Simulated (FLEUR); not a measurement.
Consider CeAs, space group Fm-3m.

The structure is cubic, space group Fm-3m (No. 225). Conventional cell: a = 6.060 Å, b = 6.060 Å, c = 6.060 Å, α = 90.00°, β = 90.00°, γ = 90.00°. Ce has 6 As at 3.03 Å nearest. Nearest to As lie 6 Ce at 3.03 Å. Farther neighbours are not listed.

```
Ce As
1.0
     0.00000    3.03000    3.03000
     6.06000    0.00000    6.06000
     6.06000    3.03000    3.03000
Ce As
2 2
Direct
  0.00000 0.00000 0.00000
  0.00000 0.50000 0.00000
  0.50000 0.00000 0.50000
  0.50000 0.50000 0.50000
```

Computed with FLEUR MaX-R8.1: PBE with U = 6.7 eV, J = 0.7 eV on Ce f; all-electron FLAPW, Dirac cores, scalar-relativistic bands with spin-orbit coupling. Run with kmax 3.6 1/bohr, gmax 10.8 1/bohr, muffin tin radii Ce: 2.79, As: 2.79 bohr, lmax Ce: [10, 8], As: [10, 8], hist occupations, smearing width 0.05 eV, mixer Anderson, mixing 0.05, max iterations 130, stop 0.0001 me/bohr³, collinear spin, spin orbit on, 6×3×6 k-mesh, double counting FLL, axis [001], axis cartesian (0, 0, 1), seeded occupations f states of whole m, Hund's three rules, starting moments 1 -1 0 0 μB. Known weakness: open f shell state may not be lowest. The f shell was seeded by Hund's rules, so the run need not end in the lowest state; crystal-field states that mix several m can carry less. Only 3 starts were tried; other patterns of signs, canted and longer-period orders were not. Open f shells have many stationary orbital fillings, so the state need not be the lowest, and spin-only moments miss the orbital part.

Q: Predict the orbital moment in the sphere, along the spin axis.

Opposed moments of equal size cancel, so the cell has no net moment. Symmetry leaves 2 kinds of site among the 4 atoms, and equivalent atoms carry values of equal size. Of the orbital moment in the sphere, along the spin axis by atom, the largest in size is -2.89 μB, on Ce1.

Orbital moment in the sphere, along the spin axis by atom:

```csv
atom,"orbital moment in the sphere, along the spin axis (μB)"
Ce1,-2.89
Ce2,2.89
As3,0.00
As4,0.00
```

Measured cost of this study's runs, whether or not they are used above (FLEUR, SCF, CeAs), all on 4 MPI ranks of Arm Neoverse V1, shared host:

| level | atoms | k-mesh | wall time |
| --- | --- | --- | --- |
| PBE+U, LAPW, spin-polarised | 2 | 6×6×6 | 13 s |
| PBE+U, LAPW, spin-polarised | 4 | 6×3×6 | 81 s |
| PBE+U, LAPW, spin-polarised | 4 | 6×6×3 | 1.7 min |
| PBE+U, LAPW, spin-orbit | 4 | 6×3×6 | 9.6 min |

[Logs and program files are shortened in this print: banners, set-up blocks, solver, clock and traceback lines can be left out without a mark of their own.]

[Logs are printed without paths, hosts, clocks, repeated set-up lines and the standing remarks that a program may print on its own settings, such as how far it seeks lower states.]

[Hosts, paths, dates, database ids (printed as entryN), source tags and the programs' standing remarks are cut or masked in the printed files.]

[Where a cell is said to come from a database of computed structures, the database is the Materials Project.]
